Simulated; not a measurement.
# Counting the irreducible k-points of a Γ-centred 4×4×4 mesh for LiNbO₃ (R3c)

A band-structure calculation on a crystal replaces the integral over the Brillouin zone by a sum over a mesh of k-points. Only points that symmetry does not relate need to be computed, and on a given mesh the cost of a ground-state run is close to proportional to their number. For LiNbO₃ in its ferroelectric R3c phase, with 10 atoms in the cell, we count them first by a rough division and then exactly.

## Which k-points are equivalent

If a symmetry operation of the crystal has the point part R, it carries a Bloch state at k into one at Rk with the same energy. A fractional translation changes only the phase of the state, so the glide planes of R3c act on k as plain mirrors. In a non-magnetic crystal, time reversal also links k with −k:

Eₙ(Rk) = Eₙ(k),  Eₙ(−k) = Eₙ(k)

The group G that acts on k is therefore the point group with inversion added, known as the Laue group. R3c has no inversion centre, so this addition doubles the group. Points that differ by a reciprocal-lattice vector count as the same point, which we write as ≡.

A general k-point has ∣G∣ distinct images. No point has more, so a mesh of N points has at least N/∣G∣ inequivalent ones. Points on axes, on mirror planes and at certain places on the zone faces have fewer images, and the division undercounts them.

The exact number follows from counting all pairs (R, k) with Rk ≡ k in two ways. Taken operation by operation, the total is the sum of F(R), the number of mesh points that R leaves in place. Taken point by point, a k with s distinct images is left in place by ∣G∣/s operations, so each set of equivalent points contributes ∣G∣ in all. Equating the two totals gives Burnside's lemma:

N_irr = (1/∣G∣) Σ_R F(R)

## The count for LiNbO₃

| quantity | symbol | value | unit | origin |
| --- | --- | --- | --- | --- |
| divisions along reciprocal vector 1 | n_1 | 4 | – | setting of the run |
| divisions along reciprocal vector 2 | n_2 | 4 | – | setting of the run |
| divisions along reciprocal vector 3 | n_3 | 4 | – | setting of the run |
| order of the point group | ∣P∣ | 6 | – | from the space group |
| order of the group acting on k (point group with k → −k added) | ∣G∣ | 12 | – | from the space group |
| mesh points with k ≡ −k | F(I) | 8 | – | 2 for each even division and 1 for each odd one, multiplied |

The mesh contains

N = n₁ n₂ n₃ = 4 × 4 × 4 = 64 points,

and the rough division gives

N/∣G∣ = 64/12 = 5.33.

For the exact count we write k = (m₁, m₂, m₃)/4 in the reciprocal basis, with each m an integer modulo 4. The three vectors of the rhombohedral cell are equivalent around the threefold axis, so every operation permutes the m, with or without a change of sign. The fixed points can then be found by hand:

- A mirror exchanges two components and requires m₁ = m₂, which leaves 4 × 4 = 16 points.
- Inversion requires every m to be 0 or 2, which leaves 2 × 2 × 2 = 8.
- A twofold rotation, here a mirror combined with k → −k, requires m₂ ≡ −m₁ and m₃ equal to 0 or 2, which leaves 4 × 2 = 8.
- A threefold rotation requires m₁ = m₂ = m₃, which leaves 4.
- A threefold rotoinversion requires in addition that the common value be 0 or 2, which leaves 2.

operations of G on this mesh, gathered by kind and by the number of mesh points that each leaves in place (from the rotation matrices in the basis of the cell: F counts the solutions of (Rᵀ − 1)k = integer vector on the mesh):

| kind of operation | number of operations | fixed points F of each | product |
| --- | --- | --- | --- |
| identity | 1 | 64 | 64 |
| mirror | 3 | 16 | 48 |
| inversion | 1 | 8 | 8 |
| twofold rotation | 3 | 8 | 24 |
| threefold rotation | 2 | 4 | 8 |
| threefold rotoinversion | 2 | 2 | 4 |

The last column adds up to

Σ_R F(R) = 156,

and therefore

N_irr = 156/12 = 13.

Dividing each product in the table by 12 shows where the 13 comes from. The identity supplies 5.33, which is the rough estimate. The mirrors add 4, the twofold rotations 2, inversion and the threefold rotations 0.67 each, and the rotoinversions 0.33.

The saving against the full mesh is

N/N_irr = 64/13 = 4.92,

which is a share

η = 4.92/12 = 0.41

of the twelvefold saving that a mesh of general points alone would allow.

## When the symmetry is lowered

An atom displaced in a general direction, as in a finite-difference calculation of forces, removes every point operation except the identity. Time reversal remains, and it pairs all points except the F(I) = 8 that are their own partners:

N_TR = (N + F(I))/2 = (64 + 8)/2 = 36

Such a run needs 36/13 = 2.77 times as many k-points as the undistorted crystal. If the equivalence of k and −k is lost too, as can happen with magnetic order and spin–orbit coupling together, all 64 points must be computed.

| quantity | estimate | reference | unit | estimate less reference |
| --- | --- | --- | --- | --- |
| irreducible k-points, against the number that the program reduced the mesh to | 13 | 13 (a) | – | 0 |
| rough estimate, against the same number | 5.33 | 13 (a) | – | −7.67 (−59 %) |

(a) Full calculation: unnamed code, DFT, HSE06, plane waves, PAW; PAW set soft_1.

## What the comparison shows

The reference is the number of points to which the program itself reduced the mesh in an HSE06 run. The exact count must equal it if both use the same group, and the functional has no influence on it. The agreement is thus a check of the symmetry that the program found.

The check here covers a distorted cell, because the run used a measured diffraction geometry compressed along the threefold axis, with the atoms then relaxed; the starting structure came from the Crystallography Open Database. The mesh point (0, ¼, ½) has twelve distinct images: the six orderings of its components, and the six orderings of (0, −¼, ½). Any smaller subgroup of G would split this set and raise the count above 13. The program therefore found the threefold axis and the mirrors intact, as expected for a strain along that axis. The count cannot show whether the crystal is polar, since the paraelectric phase, which has an inversion centre, has the same Laue group.

The rough estimate is too low by 7.67 points, or 59 %, and the mirrors account for 4 of these. On an n×n×n mesh each mirror fixes n² of the n³ points, so the three together add a fraction 3/n to the rough estimate. At n = 4 that is three quarters, and it falls to a tenth only at n = 30. Apart from the identity, the other operations fix at most a number of points proportional to n, and their share fades faster. For a mesh as coarse as this one, N/∣G∣ serves as a lower bound but not as an estimate of cost.

Measured cost: 23 s on 1 × NVIDIA H100 80GB HBM3 (shared by up to 3 runs) with 4 threads of AMD EPYC 7R13 (Zen 3), shared host (SCF and bands, HSE06, LiNbO3, 10 atoms, k-mesh 4×4×4, cutoff 420 eV).
